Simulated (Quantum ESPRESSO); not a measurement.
## KBr: band edges, effective masses and transport

How do electrons and holes move in KBr? Find the band edges, their curvature and the transport coefficients against doping.

Program: Quantum ESPRESSO 7.5. Level of theory: DFT LDA, scalar-relativistic, plane waves, GBRV ultrasoft pseudopotentials. Results are calculated unless marked as measured.

### 1. The structure

The structure is cubic, space group Fm-3m (No. 225). Conventional cell: a = 6.600 Å, b = 6.600 Å, c = 6.600 Å, α = 90.00°, β = 90.00°, γ = 90.00°. Nearest to K lie 6 Br at 3.30 Å. Nearest to Br lie 6 K at 3.30 Å. Farther neighbours and most contacts between anions are not listed.

### 2. A first look on a coarse mesh

A cheap first run: it tells metal from semiconductor and sets the mesh and the occupations of what follows.

Contents of probe.in:

```
&CONTROL
  calculation = 'scf'
  prefix      = 'x'
  outdir      = './tmp'
  pseudo_dir  = './pseudo'
  tprnfor     = .true.
  tstress     = .true.
  verbosity   = 'high'
/
&SYSTEM
  ibrav       = 0
  nat         = 2
  ntyp        = 2
  ecutwfc     = 40.0
  ecutrho     = 240.0
  occupations = 'smearing'
  smearing    = 'gaussian'
  degauss     = 0.01
/
&ELECTRONS
  conv_thr         = 1.0d-07
  mixing_beta      = 0.7
  electron_maxstep = 100
/
ATOMIC_SPECIES
 K      39.0983  K.upf
 Br     79.9040  Br.upf
CELL_PARAMETERS angstrom
     0.000000000    3.300000000    3.300000000
     3.300000000    0.000000000    3.300000000
     3.300000000    3.300000000    0.000000000
ATOMIC_POSITIONS crystal
 K      0.000000000   0.000000000   0.000000000
 Br     0.500000000   0.500000000   0.500000000
K_POINTS automatic
 6 6 6 0 0 0
```

Started as:

```
OMP_NUM_THREADS=1 mpirun -n 4 pw.x -nk 4 -in probe.in > probe.out
```

What it wrote:

```text
Program PWSCF v.7.5

     This program is part of the open-source Quantum ESPRESSO suite
     for quantum simulation of materials; please cite
         "P. Giannozzi et al., J. Phys.:Condens. Matter 21 395502 (2009);
         "P. Giannozzi et al., J. Phys.:Condens. Matter 29 465901 (2017);
         "P. Giannozzi et al., J. Chem. Phys. 152 154105 (2020);
     in publications or presentations arising from this work. More details at

     Message from routine setup:
     using ibrav=0 with symmetry is DISCOURAGED, use correct ibrav instead

     G-vector sticks info
     --------------------
     sticks:   dense  smooth     PW     G-vecs:    dense   smooth      PW
     Sum        1285     847    253                30467    16529    2733

     Using Slab Decomposition

     bravais-lattice index     =            0
     lattice parameter (alat)  =       8.8192  a.u.
     unit-cell volume          =     485.0298 (a.u.)^3
     number of atoms/cell      =            2
     number of atomic types    =            2
     number of electrons       =        16.00
     number of Kohn-Sham states=           12
     kinetic-energy cutoff     =      40.0000  Ry
     charge density cutoff     =     240.0000  Ry
     scf convergence threshold =      1.0E-07
     mixing beta               =       0.7000
     number of iterations used =            8  plain     mixing
     Exchange-correlation=  SLA  PZ   NOGX NOGC
                           (   1   1   0   0   0   0   0)

     celldm(1)=   8.819172  celldm(2)=   0.000000  celldm(3)=   0.000000
     celldm(4)=   0.000000  celldm(5)=   0.000000  celldm(6)=   0.000000

     crystal axes: (cart. coord. in units of alat)
               a(1) = (   0.000000   0.707107   0.707107 )
               a(2) = (   0.707107   0.000000   0.707107 )
               a(3) = (   0.707107   0.707107   0.000000 )

     reciprocal axes: (cart. coord. in units 2 pi/alat)
               b(1) = ( -0.707107  0.707107  0.707107 )
               b(2) = (  0.707107 -0.707107  0.707107 )
               b(3) = (  0.707107  0.707107 -0.707107 )

     PseudoPot. # 1 for K  read from file:
     ./pseudo/K.upf
     Pseudo is Ultrasoft + core correction, Zval =  9.0
     Using radial grid of  841 points,  6 beta functions with:
                l(1) =   0
                l(2) =   0
                l(3) =   1
                l(4) =   1
                l(5) =   2
                l(6) =   2
     Q(r) pseudized with  6 coefficients,  rinner =    1.500   1.500   1.500
                                                       1.500   1.500

     PseudoPot. # 2 for Br read from file:
     ./pseudo/Br.upf
     Pseudo is Ultrasoft + core correction, Zval =  7.0
     Using radial grid of  879 points,  6 beta functions with:
                l(1) =   0
                l(2) =   0
                l(3) =   1
                l(4) =   1
                l(5) =   2
                l(6) =   2
     Q(r) pseudized with  8 coefficients,  rinner =    1.100   1.100   1.100
                                                       1.100   1.100

     atomic species   valence    mass     pseudopotential
     K                 9.00    39.09830     K ( 1.00)
     Br                7.00    79.90400     Br( 1.00)

     48 Sym. Ops., with inversion, found

                                    s                        frac. trans.

      isym =  1     identity

 cryst.   s( 1) = (     1          0          0      )
                  (     0          1          0      )
                  (     0          0          1      )

 cart.    s( 1) = (  1.0000000 -0.0000000  0.0000000 )
                  ( -0.0000000  1.0000000  0.0000000 )
                  ( -0.0000000  0.0000000  1.0000000 )

      isym =  2     180 deg rotation - cart. axis [0,0,1]

 cryst.   s( 2) = (     0          1         -1      )
                  (     1          0         -1      )
                  (     0          0         -1      )

 cart.    s( 2) = ( -1.0000000  0.0000000  0.0000000 )
                  (  0.0000000 -1.0000000  0.0000000 )
                  (  0.0000000 -0.0000000  1.0000000 )

      isym =  3     180 deg rotation - cart. axis [0,1,0]

 cryst.   s( 3) = (     0         -1          1      )
                  (     0         -1          0      )
                  (     1         -1          0      )

 cart.    s( 3) = ( -1.0000000 -0.0000000 -0.0000000 )
                  (  0.0000000  1.0000000 -0.0000000 )
                  (  0.0000000  0.0000000 -1.0000000 )

      isym =  4     180 deg rotation - cart. axis [1,0,0]

 cryst.   s( 4) = (    -1          0          0      )
                  (    -1          0          1      )
                  (    -1          1          0      )

 cart.    s( 4) = (  1.0000000  0.0000000 -0.0000000 )
                  ( -0.0000000 -1.0000000 -0.0000000 )
                  ( -0.0000000 -0.0000000 -1.0000000 )

      isym =  5     180 deg rotation - cart. axis [1,1,0]

 cryst.   s( 5) = (    -1          0          1      )
[...]
cart.    s( 5) = ( -0.0000000  1.0000000 -0.0000000 )
[...]
isym =  6     180 deg rotation - cart. axis [1,-1,0]

 cryst.   s( 6) = (     0         -1          0      )
[...]
cart.    s( 6) = (  0.0000000 -1.0000000 -0.0000000 )
[...]
isym =  7      90 deg rotation - cart. axis [0,0,-1]

 cryst.   s( 7) = (     0          1          0      )
[...]
cart.    s( 7) = (  0.0000000  1.0000000  0.0000000 )
[...]
isym =  8      90 deg rotation - cart. axis [0,0,1]

 cryst.   s( 8) = (     1          0         -1      )
[...]
cart.    s( 8) = ( -0.0000000 -1.0000000  0.0000000 )
[...]
isym =  9     180 deg rotation - cart. axis [1,0,1]

 cryst.   s( 9) = (    -1          1          0      )
[...]
cart.    s( 9) = (  0.0000000  0.0000000  1.0000000 )
[...]
isym = 10     180 deg rotation - cart. axis [-1,0,1]

 cryst.   s(10) = (     0          0         -1      )
[...]
cart.    s(10) = ( -0.0000000  0.0000000 -1.0000000 )
[...]
isym = 11      90 deg rotation - cart. axis [0,1,0]

 cryst.   s(11) = (     0          0          1      )
[...]
cart.    s(11) = ( -0.0000000 -0.0000000  1.0000000 )
[...]
isym = 12      90 deg rotation - cart. axis [0,-1,0]

 cryst.   s(12) = (     1         -1          0      )
[...]
7.0540   8.7442  10.6369  10.6372

     occupation numbers
     1.0000   1.0000   1.0000   1.0000   1.0000   1.0000   1.0000   1.0000
     0.0000   0.0000   0.0000   0.0000

          k = 0.2357 0.0000-0.0000 (  2061 PWs)   bands (ev):

   -26.6454 -11.5901 -10.3230 -10.3230 -10.2479   0.3217   0.7195   0.7195
     5.6644   7.5185   8.8586   8.8586

     occupation numbers
     1.0000   1.0000   1.0000   1.0000   1.0000   1.0000   1.0000   1.0000
     0.0000   0.0000   0.0000   0.0000

          k = 0.3536 0.1179-0.1179 (  2059 PWs)   bands (ev):

   -26.6428 -11.6192 -10.3294 -10.3277 -10.2033  -0.0375   0.5412   0.5940
     6.6263   7.4116   9.5500   9.6203

     occupation numbers
     1.0000   1.0000   1.0000   1.0000   1.0000   1.0000   1.0000   1.0000
     0.0000   0.0000   0.0000   0.0000

          k =-0.2357-0.4714 0.4714 (  2070 PWs)   bands (ev):

   -26.6408 -11.6507 -10.3381 -10.3281 -10.1543  -0.2740   0.3725   0.4725
     7.2511   8.3194   9.7886  10.1244

     occupation numbers
     1.0000   1.0000   1.0000   1.0000   1.0000   1.0000   1.0000   1.0000
     0.0000   0.0000   0.0000   0.0000

          k =-0.1179-0.3536 0.3536 (  2071 PWs)   bands (ev):

   -26.6413 -11.6552 -10.3454 -10.3197 -10.1460  -0.2387   0.4117   0.4691
     7.2306   8.2408   9.5992   9.6459

     occupation numbers
     1.0000   1.0000   1.0000   1.0000   1.0000   1.0000   1.0000   1.0000
     0.0000   0.0000   0.0000   0.0000

          k = 0.0000-0.2357 0.2357 (  2071 PWs)   bands (ev):

[...]
occupation numbers
[...]
k = 0.4714 0.0000-0.0000 (  2064 PWs)   bands (ev):

[...]
occupation numbers
[...]
k =-0.1179-0.5893 0.5893 (  2074 PWs)   bands (ev):

[...]
occupation numbers
[...]
k =-0.0000-0.4714 0.4714 (  2079 PWs)   bands (ev):

[...]
occupation numbers
[...]
k =-0.7071 0.0000 0.0000 (  2068 PWs)   bands (ev):

   -26.6394 -11.4543 -10.4131 -10.3526 -10.3526  -0.0418   0.5134   0.5134
     6.3773   7.6671   9.9496  10.0165

     occupation numbers
     1.0000   1.0000   1.0000   1.0000   1.0000   1.0000   1.0000   1.0000
     0.0000   0.0000   0.0000   0.0000

          k =-0.2357-0.4714 0.7071 (  2071 PWs)   bands (ev):

   -26.6408 -11.5972 -10.3564 -10.3370 -10.2096  -0.1055   0.4161   0.4489
     7.3650   7.5331   9.4122  10.3417

     occupation numbers
     1.0000   1.0000   1.0000   1.0000   1.0000   1.0000   1.0000   1.0000
     0.0000   0.0000   0.0000   0.0000

          k =-0.1179-0.3536 0.5893 (  2072 PWs)   bands (ev):

   -26.6398 -11.5848 -10.3671 -10.3532 -10.2052  -0.0640   0.2549   0.3940
     7.7111   8.1113   9.0662   9.7065

     occupation numbers
     1.0000   1.0000   1.0000   1.0000   1.0000   1.0000   1.0000   1.0000
     0.0000   0.0000   0.0000   0.0000

          k =-0.7071 0.2357 0.0000 (  2090 PWs)   bands (ev):

   -26.6394 -11.5188 -10.3985 -10.3678 -10.2602   0.0676   0.3079   0.3396
     7.1175   8.4124   8.8085   9.7991

     occupation numbers
     1.0000   1.0000   1.0000   1.0000   1.0000   1.0000   1.0000   1.0000
     0.0000   0.0000   0.0000   0.0000

     the Fermi energy is     1.9963 ev

!    total energy              =    -103.77743876 Ry
     estimated scf accuracy    <       0.00000002 Ry
     smearing contrib. (-TS)   =      -0.00000000 Ry
     internal energy E=F+TS    =    -103.77743876 Ry

     The total energy is F=E-TS. E is the sum of the following terms:
     one-electron contribution =     -29.56213863 Ry
     hartree contribution      =      19.34583560 Ry
     xc contribution           =     -34.76326054 Ry
     ewald contribution        =     -58.79787518 Ry

     convergence has been achieved in   7 iterations

     Forces acting on atoms (cartesian axes, Ry/au):

     atom    1 type  1   force =    -0.00000000    0.00000000   -0.00000000
     atom    2 type  2   force =    -0.00000000   -0.00000000    0.00000000
     The non-local contrib.  to forces
     atom    1 type  1   force =     0.00000000   -0.00000000   -0.00000000
     atom    2 type  2   force =    -0.00000000    0.00000000   -0.00000000
     The ionic contribution  to forces
     atom    1 type  1   force =     0.00000000    0.00000000    0.00000000
     atom    2 type  2   force =     0.00000000   -0.00000000    0.00000000
     The local contribution  to forces
     atom    1 type  1   force =     0.00000000    0.00000000    0.00000000
     atom    2 type  2   force =    -0.00000000   -0.00000000   -0.00000000
     The core correction contribution to forces
     atom    1 type  1   force =    -0.00000000    0.00000000    0.00000000
     atom    2 type  2   force =    -0.00000000    0.00000000   -0.00000000
     The Hubbard contrib.    to forces
     atom    1 type  1   force =     0.00000000    0.00000000    0.00000000
     atom    2 type  2   force =     0.00000000    0.00000000    0.00000000
     The SCF correction term to forces
     atom    1 type  1   force =     0.00000000   -0.00000000   -0.00000000
     atom    2 type  2   force =     0.00000000   -0.00000000   -0.00000000

     Total force =     0.000000     Total SCF correction =     0.000000

     Computing stress (Cartesian axis) and pressure

          total   stress  (Ry/bohr**3)                   (kbar)     P=      -22.39
  -0.00015220   0.00000000  -0.00000000          -22.39        0.00       -0.00
  -0.00000000  -0.00015220  -0.00000000           -0.00      -22.39       -0.00
   0.00000000   0.00000000  -0.00015220            0.00        0.00      -22.39

     kinetic stress (kbar)   5474.58      0.00      0.00
                                0.00   5474.58      0.00
                                0.00      0.00   5474.58

     local   stress (kbar)   -834.95     -0.00      0.00
                               -0.00   -834.95      0.00
                                0.00      0.00   -834.95

     nonloc. stress (kbar)    964.79      0.00      0.00
                                0.00    964.79      0.00
                                0.00      0.00    964.79

     hartree stress (kbar)   1955.80     -0.00      0.00
                               -0.00   1955.80      0.00
                                0.00      0.00   1955.80

     exc-cor stress (kbar)   4730.38      0.00      0.00
                                0.00   4730.38      0.00
                                0.00      0.00   4730.38

     corecor stress (kbar)  -6368.71     -0.00     -0.00
                               -0.00  -6368.71     -0.00
                               -0.00     -0.00  -6368.71

     ewald   stress (kbar)  -5944.28      0.00      0.00
                                0.00  -5944.28      0.00
                                0.00      0.00  -5944.28

     hubbard stress (kbar)      0.00      0.00      0.00
                                0.00      0.00      0.00
                                0.00      0.00      0.00

     DFT-D   stress (kbar)      0.00      0.00      0.00
[...]
XDM     stress (kbar)      0.00      0.00      0.00
[...]
dft-nl  stress (kbar)      0.00      0.00      0.00
                                0.00      0.00      0.00
                                0.00      0.00      0.00

     TS-vdW  stress (kbar)      0.00      0.00      0.00
                                0.00      0.00      0.00
                                0.00      0.00      0.00

     MDB     stress (kbar)      0.00      0.00      0.00
                                0.00      0.00      0.00
                                0.00      0.00      0.00

     3D-RISM stress (kbar)      0.00      0.00      0.00
                                0.00      0.00      0.00
                                0.00      0.00      0.00

     Writing all to output data dir ./tmp/x.save/ :
     XML data file, charge density, pseudopotentials, collected wavefunctions

   JOB DONE.
```

Wall time 4 s (4 MPI ranks of Arm Neoverse V1, shared host); peak memory 0.08 GiB; 16 s of CPU time.

Numbers from this step:

* free energy: -1411.9640 eV
* energy per atom: -705.9820 eV
* volume per atom: 35.94 Å³
* pressure: -2.239 GPa
* gap on the ground-state mesh: 4.028 eV

The cell starts stretched (-2.2 GPa), and the mesh shows a gap of 4.03 eV.

(Continued in part 2 of 5.)

[Launcher and loader lines and one remark on files are left out of these logs.]

[Logs are printed without paths, hosts, clocks, repeated set-up lines and the standing remarks that a program may print on its own settings, such as how far it seeks lower states.]

[Hosts, paths, dates, database ids (printed as entryN), source tags and the programs' standing remarks are cut or masked in the printed files.]
